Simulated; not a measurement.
# Optical spectrum of PbSe (Clausthalite), level by level, part 2 of 2

Aim: to see which settings the spectrum of PbSe (Clausthalite) depends on, and what each costs.

DFT, PBE, plane-wave PAW, default files, scalar-relativistic, independent-particle optical response without local fields.

So far, electronic dielectric constant ε∞, mean over x, y and z (by symmetry where fewer were run): step 2 (spectrum) 22.9.

### 5. Spin-orbit coupling

Spin-orbit coupling splits p, d and f bands, most on heavy atoms, and doubles the states to solve for.

This step: DFT, PBE, plane-wave PAW, default files, with spin-orbit coupling, independent-particle optical response without local fields.

File input.yaml:

```yaml
crystal:
  lattice:
    - [0.0, 3.06065, 3.06065]
    - [3.06065, 0.0, 3.06065]
    - [3.06065, 3.06065, 0.0]
  atoms:
    - { symbol: Pb, position: [0.0, 0.0, 0.0] }
    - { symbol: Se, position: [0.5, 0.5, 0.5] }
kpoints:
  mp_grid: { grid: [6, 6, 6] }
scf:
  occupations: { method: gaussian, width: 0.02 }
hamiltonian:
  xc: pbe
  pseudopotentials: { kind: paw_fr }
magnetization:
  noncollinear: true
  spin_orbit: true
output:
  optics:
    e_range: [0, 20]
    de: 0.05
    sigma: 0.1
    nscf_kmesh: { grid: [8, 8, 8] }
    bands: { spectra_wanted_up_to: 20 }
```

Launch:

```bash
$ dft run input.yaml --threads 4 --pin off --max-ram 8192MiB --backend cpu --events-out ev --progress --plain --runs-dir out
```

Numbers of over 12 decimals in the logs are rounded to 6 here.

What it wrote:

```text
[...]
Crystal: 2 atoms, lattice volume = 57.342 Å³
Basis set: ecut = 420 eV, 1139 PW (Γ)
Bands: 38, of which v1, the nominal top of the filled ones, is band 30 counted from 1 (29 counted from 0)
[...]
k-points: 16 of 216
[...]
SCF 1 converged in 9 iterations: F = -17415.278785 eV  dr2 = 2.48e-12
[...]
SCF converged after 9 iterations
Magnetization: |M| = 0.0000 μB,  M = (+0.0000, +0.0000, +0.0000) μB
[...]
Free energy (F): -17415.278785 eV
[...]
Fermi energy:    8.914885 eV
[...]
(head of the table of spectra)
# eps_inf(xx yy zz) = 39.713531 39.713531 39.713531
# eps_inf_bands = all
# eps_inf_summed_bands(xx yy zz) = 39.651190 39.651190 39.651190
# eps_inf_completed(xx yy zz) = 39.713531 39.713531 39.713531
# k_sum = mesh_cells
# eps2_relative_error = 0.0057
# eps_inf_relative_error = 0.0086
# f_sum_n_eff(xx yy zz) = 19.298067 19.298067 19.298067 of n_electrons = 30.000000
# f_sum_n_eff_momentum_only(xx yy zz) = 13.044700 13.044700 13.044700
# n_bands = 89
# n_bands_set_by = photon_energy
# valid_up_to_ev = 29.723098
# evaluated_top_ev = 81.100000
# all_electron_strengths = true
# band_completion = completed
# lanczos_steps = 6
# wanted_up_to_ev = 20.000000
# change_inside_cells = 0.0007 (estimated)
```

Wall time 44 s (4 threads of Intel Xeon Platinum 8259CL at 2.50GHz (Skylake/Cascade Lake), shared host); peak memory 1.7 GiB; 2.8 min of CPU time.

This step gave:

```
electronic dielectric constant ε∞, mean over x, y and z (by symmetry where fewer were run)                                                          : 39.71
absorption onset, first axis (α over 10⁴ cm⁻¹, or the direct gap if that lies higher)                                                               : 0.1992 eV
main peak of Im epsilon, first axis                                                                                                                 : 2.292 eV
centre of weight of the strongest loss peak in the window                                                                                           : 14.86 eV
photocurrent from vertical transitions in a film 500 nm thick on a perfect mirror (two passes), AM1.5G, no front reflection, all carriers collected : 68.94 mA/cm²
least direct gap on the mesh                                                                                                                        : 0.1974 eV
bands summed                                                                                                                                        : 89
spectra valid up to                                                                                                                                 : 29.72 eV
program's estimate of the k-sum error in Im epsilon                                                                                                 : 0.57 %
electrons in the f-sum                                                                                                                              : 19.30
```

The runs together. Table of Im ε by photon energy; read off at these points:

```
photon energy (eV)  base run  spin-orbit coupling
              0.00         0                    0
              0.50      1.67                 13.6
              1.00      4.35                 18.4
              1.50      10.8                 20.1
              2.00      24.8                 34.6
              2.30      41.8                 44.1
              2.50      52.3                 37.3
              3.00      24.0                 16.6
              3.50      14.7                 10.5
              4.00      8.15                 7.87
              4.50      4.95                 5.27
              5.00      3.41                 3.84
              5.50      2.79                 3.04
              6.00      2.46                 2.54
              6.50      2.69                 2.51
              7.00      4.21                 2.63
              7.50      2.92                 3.79
              8.00      4.76                 4.50
              8.50      2.93                 2.89
              9.00      2.12                 2.48
              9.50      2.18                 2.21
             10.00      2.15                 1.71
             10.50      1.75                 1.71
             11.00      1.56                 1.49
             11.50      1.35                 1.31
             12.00      1.15                 1.26
             12.50     0.948                0.965
             13.00     0.832                0.909
             13.50     0.613                0.674
             14.00     0.448                0.499
             14.50     0.390                0.422
             15.00     0.348                0.371
             15.50     0.312                0.331
             16.00     0.333                0.364
             16.50     0.325                0.400
             17.00     0.320                0.467
             17.50     0.317                0.394
             18.00     0.506                0.527
             18.50     0.649                0.516
             19.00     0.649                0.562
             19.50     0.507                0.627
             20.00     0.463                0.703
```

ε∞ goes from 22.9 to 39.7, the least direct gap goes from 0.287 to 0.197 eV, the onset goes from 0.539 to 0.199 eV and the main peak goes from 2.55 to 2.29 eV, at 3.4 times the base run's time.

### 6. Cost and result

Times are for 4 threads of Intel Xeon Platinum 8259CL at 2.50GHz (Skylake/Cascade Lake), shared host. The series side by side:

```
no.                  run  electronic dielectric constant ε∞, mean over x, y and z (by symmetry where fewer were run)  least direct gap on the mesh (eV)  absorption onset, first axis (α over 10⁴ cm⁻¹, or the direct gap if that lies higher) (eV)  main peak of Im epsilon, first axis (eV)  time  memory (GiB)
  1             spectrum                                                                                       22.89                             0.2874                                                                                      0.5395                                     2.546  13 s          0.92
  2       functional LDA                                                                                       26.31                             0.1844                                                                                      0.4279                                     2.424  25 s          0.93
  3    functional r2SCAN                                                                                       17.63                             0.5732                                                                                      0.8430                                     2.902  30 s           1.1
  4  spin-orbit coupling                                                                                       39.71                             0.1974                                                                                      0.1992                                     2.292  44 s           1.7
```

### 7. Outcome

| Property | Result |
| --- | --- |
| electronic dielectric constant ε∞, mean over x, y and z (by symmetry where fewer were run) (independent particles) | 22.9 |
| absorption onset, first axis (α over 10⁴ cm⁻¹, or the direct gap if that lies higher) | 0.539 eV |
| main peak of Im epsilon, first axis | 2.55 eV |
| centre of weight of the strongest loss peak in the window, first axis | 14.9 eV |
| photocurrent from vertical transitions in a film 500 nm thick on a perfect mirror (two passes), AM1.5G, no front reflection, all carriers collected | 64.4 mA/cm² |

**Reading.** ε∞ moves most in “spin-orbit coupling” (+73 %), “functional r2SCAN” (-23 %) and “functional LDA” (+15 %). The absorption coefficient passes 10⁴ cm⁻¹ at 0.54 eV, in the infrared, so it absorbs across the visible. Across the runs of step 6 the electronic dielectric constant ε∞, mean over x, y and z (by symmetry where fewer were run) runs from 17.6 (functional r2SCAN) to 39.7 (spin-orbit coupling), while the wall time spans a factor of 3.4. Excitons and phonon-assisted transitions are missing, and so are local fields; PBE gaps are as a rule too small, which pulls the onset down and ε∞ up, while the missing spin-orbit coupling works the other way with such heavy atoms. In the base run ε includes the program's bounded estimate of what the bands above those summed add. Spin-orbit coupling is left out of the base run although heavy atoms are present.

[Logs are printed without paths, hosts, clocks, repeated set-up lines and the standing remarks that a program may print on its own settings, such as how far it seeks lower states.]

[Hosts, paths, dates, database ids (printed as entryN), source tags and the programs' standing remarks are cut or masked in the printed files.]
